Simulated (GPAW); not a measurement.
# Electronic dielectric constant of rock-salt AlN estimated from the zincblende form by three density rules

Aluminium nitride takes the rock-salt structure under high pressure. Anyone planning an optical measurement on this dense form needs a first value of its refractive index, and may have a dielectric constant only for the zincblende form. Three old rules carry such a constant from one density to another. The first attempt below contains an error, which is found and corrected before the results are compared with a fuller calculation.

## Dipoles in a given volume

Let each formula unit, of volume $V$, carry a polarisability $\alpha$. In Gaussian units the polarisation is

$$P=\frac{\alpha}{V}E_{\text{loc}},\qquad E_{\text{loc}}=E+bP,\qquad \varepsilon=1+\frac{4\pi P}{E}.$$

The first approximation is to treat the electrons as separate dipoles. The second is the choice of $b$. Lorentz's value for point dipoles on cubic sites, $b=4\pi/3$, gives

$$\frac{\varepsilon-1}{\varepsilon+2}=\frac{4\pi\alpha}{3V},$$

while $b=0$, no local field, gives the Drude form $\varepsilon-1=4\pi\alpha/V$. The third approximation is that $\alpha$ stays the same in both crystals. Then $V(\varepsilon-1)/(\varepsilon+2)$ is constant in the Lorentz-Lorenz rule and $V(\varepsilon-1)$ in the Drude rule. The Gladstone-Dale rule, which is empirical, keeps $V(n-1)$ constant, with $n=\sqrt{\varepsilon}$. For small $\varepsilon-1$ the three agree, and all make $\varepsilon$ rise with density.

| quantity | symbol | value | unit | origin |
| --- | --- | --- | --- | --- |
| volume per formula unit, known form | $V_1$ | 20.83 | Å³ | from the cell |
| electronic dielectric constant there, mean of the principal values (RPA with local fields) | $\varepsilon_1$ | 4.487 | – | computed [1] |
| volume per formula unit, this form | $V_2$ | 15.48 | Å³ | from the cell |
| computed constant at the second volume, used only to infer the change of polarisability | $\varepsilon_2$ | 4.905 | – | computed [1] |
| origin of the two cells | $\text{cells}$ | relaxed in a database (semilocal DFT); measured (diffraction) | – | structures |
| least direct gap at the first volume | $E_{g,1}$ | 4.08 | eV | computed [2] |
| least direct gap at the second volume | $E_{g,2}$ | 6.28 | eV | computed [2] |

[1] Computed: GPAW 26.7.0, DFT, LDA, plane-wave PAW (GPAW data sets), scalar-relativistic, linear-response TDDFT, optical limit.

[2] Computed: GPAW 26.7.0, DFT, LDA, plane-wave PAW (GPAW data sets), scalar-relativistic, bands on a dense mesh at fixed density.

## First attempt

The ratio of densities is

$$\frac{\rho_2}{\rho_1}=\frac{V_1}{V_2}=\frac{20.83\ \text{Å}^3}{15.48\ \text{Å}^3}=1.346.$$

The rock-salt cell is that of a compressed crystal, smaller than the same form has at ordinary pressure, while the zincblende cell is relaxed without pressure. The ratio therefore contains compression as well as the change of structure. In these cells the rock-salt form holds 1.346 times as many dipoles in the same volume. The dielectric constant measures their response, so for the Lorentz-Lorenz prediction it is scaled by this factor:

$$\varepsilon_{LL}=\varepsilon_1\,\frac{\rho_2}{\rho_1}=4.487\times1.346=6.040.$$

The size of this number raises no suspicion. The dilute limit does. If the density is lowered towards zero, the same scaling sends $\varepsilon$ to zero, whereas empty space has $\varepsilon=1$.

The fault lies in scaling the whole of $\varepsilon$. The 1 in $\varepsilon=1+4\pi P/E$ belongs to the vacuum and does not grow with the number of dipoles. In the Lorentz-Lorenz rule the quantity proportional to density is $x=(\varepsilon-1)/(\varepsilon+2)$, which vanishes for empty space as it should.

## The three predictions

For the zincblende form,

$$x_1=\frac{4.487-1}{4.487+2}=0.5375,$$

and at the higher density

$$x_2=0.5375\times1.346=0.7235.$$

Solving for the dielectric constant gives the corrected Lorentz-Lorenz value:

$$\varepsilon_{LL}=\frac{1+2x_2}{1-x_2}=\frac{1+2\times0.7235}{1-0.7235}=8.850.$$

The Drude form gives

$$\varepsilon_D=1+(4.487-1)\times1.346=5.694,$$

and Gladstone-Dale gives

$$\varepsilon_{GD}=\left[1+(\sqrt{4.487}-1)\times1.346\right]^2=6.276.$$

## How much the polarisability changes

The constant computed for the rock-salt form, $\varepsilon_2$, now serves to test the assumption of a fixed $\alpha$. With the Lorentz field,

$$\alpha_1=\frac{3V_1x_1}{4\pi}=\frac{3\times20.83\ \text{Å}^3\times0.5375}{4\pi}=2.673\ \text{Å}^3,$$

$$\alpha_2=\frac{3V_2}{4\pi}\,\frac{\varepsilon_2-1}{\varepsilon_2+2}=\frac{3\times15.48\ \text{Å}^3}{4\pi}\times\frac{4.905-1}{4.905+2}=2.090\ \text{Å}^3.$$

If $\alpha\propto V^{\Lambda}$, then

$$\Lambda=\frac{\ln(\alpha_2/\alpha_1)}{\ln(V_2/V_1)}=\frac{\ln(2.090/2.673)}{\ln(15.48/20.83)}=\frac{-0.2460}{-0.2968}=0.83.$$

A fixed dipole has $\Lambda=0$. At $\Lambda=1$ the ratio $\alpha/V$, and with it $\varepsilon$, would not change at all. The crystal pair lies close to this second case.

| quantity | estimate | reference | unit | estimate less reference |
| --- | --- | --- | --- | --- |
| Lorentz-Lorenz, against the calculation at the second volume | 8.850 | 4.905 (a) | – | +3.94 (+80 %) |
| Drude form, against the calculation at the second volume | 5.694 | 4.905 (a) | – | +0.789 (+16.1 %) |
| Gladstone-Dale, against the calculation at the second volume | 6.276 | 4.905 (a) | – | +1.37 (+28 %) |

(a) Full calculation, as in [1].

## Why all three are too high

The reference is a linear-response calculation in the RPA, built on LDA states, as is the starting value. It was made for the same compressed cell whose volume enters the rules. The two calculations are not set quite alike: the rock-salt one has a lower plane-wave cutoff, fewer bands (reaching nearly the same energy) and a larger broadening. The broadening is far smaller than either gap and matters little for the static constant; the effect of the other differences was not tested. All three rules overshoot it, Lorentz-Lorenz by 80 %. The mistaken 6.040 of the first attempt lies nearer to the reference than the correct 8.850, but only by accident: scaling the vacuum's share remains wrong.

A weaker local field cannot repair this. With $\chi=P/E$, the starting equations give $1/\chi=V/\alpha-b$, and for fixed $\alpha$

$$\frac{1}{\chi_2}=\frac{V_2}{V_1}\,\frac{1}{\chi_1}-b\left(1-\frac{V_2}{V_1}\right).$$

Since $V_2<V_1$, any positive $b$ raises $\chi_2$, and with it $\varepsilon$, above the Drude result, and the Drude $\varepsilon$ is itself too high by 0.789. Within this model, therefore, the polarisability must fall. The Lorentz field then enlarges the error of holding it fixed, adding roughly a further 3.2 to the prediction.

The gaps point to the reason. For an electron bound as an oscillator of energy $E_P$, $\alpha\propto1/E_P^2$, so without a local field $\varepsilon-1\propto1/(VE_P^2)$, which is Penn's form. The computed $\varepsilon-1$ rises by roughly 12 % while the density rises by roughly 35 %, so this average gap must widen by about 10 %. The least direct gap does widen, from 4.08 to 6.28 eV. That change is much larger and, like the density ratio, mixes structure with compression. It also describes only the edge of the spectrum, while $E_P$ averages over all the valence transitions.

Nor is the denser form simply a squeezed zincblende crystal. Each atom has six neighbours instead of four, and the geometry of the two cubic cells makes the Al–N bond about 5 % longer in rock salt, although that cell is compressed. With both forms free of pressure the lengthening would be greater. The exponent $\Lambda$ thus joins the change of structure to the compression of the rock-salt form, and two cells cannot separate them. It should not be used for the compression of either form alone, nor for the change of structure at a fixed pressure.

## Sensitivity to the inputs

Differentiating the Lorentz-Lorenz rule gives

$$\frac{d\varepsilon_{LL}}{d\varepsilon_1}=\frac{\rho_2}{\rho_1}\left(\frac{\varepsilon_{LL}+2}{\varepsilon_1+2}\right)^2\approx4.$$

A shift of 0.2 in $\varepsilon_1$, taken as an example, moves the prediction by about 0.8. The Drude value moves by only about 0.3. Neither shift removes the corresponding miss. The Lorentz-Lorenz rule is so sensitive because $x_2$ is approaching 1, where its prediction diverges.

## A rule of thumb

When a wide-gap polar crystal like AlN goes from fourfold to sixfold coordination and is held under pressure, a tentative rule is to keep the known electronic constant as the first guess and to take the Drude value as an upper estimate. For rock-salt AlN at the tabulated volume the first guess means a refractive index $\sqrt{\varepsilon_1}$ of about 2.1. Here the unchanged constant is only 0.418 below the computed one, closer than any of the three rules. With $\varepsilon_1$ held, the Drude value would become the closer one only if the reference lay above (4.487 + 5.694) / 2 = 5.09. The support is a single pair of crystals, one free of pressure and one compressed, and it depends on the average gap widening. How well the rule serves rock-salt AlN at another pressure, or brought back to ordinary pressure, was not tested. Where the average gap narrows instead, or the denser form becomes metallic, the Drude value is no upper estimate.

Measured cost of this study's runs, whether or not they are used above (GPAW, LDA, AlN, 2 atoms), on shared hosts:

| run | k-mesh | cutoff | local-field cutoff | hardware | wall time |
| --- | --- | --- | --- | --- | --- |
| SCF | 9×9×9 | 450 eV | – | 1 thread of Arm Neoverse V1 | 3.7 s |
| states at fixed density | 16×16×16 | 450 eV | – | 1 thread of Arm Neoverse V1 | 20 s |
| dielectric function | 16×16×16 | 450 eV | 80 eV | 1 thread of Arm Neoverse V1 | 4.3 s |
| SCF | 10×10×10 | 400 eV | – | 1 thread of Arm Neoverse V2 | 3.1 s |
| states at fixed density | 16×16×16 | 400 eV | – | 1 thread of Arm Neoverse V2 | 12 s |
| dielectric function | 16×16×16 | 400 eV | 80 eV | 1 thread of Arm Neoverse V2 | 3.3 s |

Each time is that of one step. Some steps read the files of earlier runs, which need not all be listed here.

[Starting structures of one or more of these runs were taken from the Crystallography Open Database and the Materials Project.]
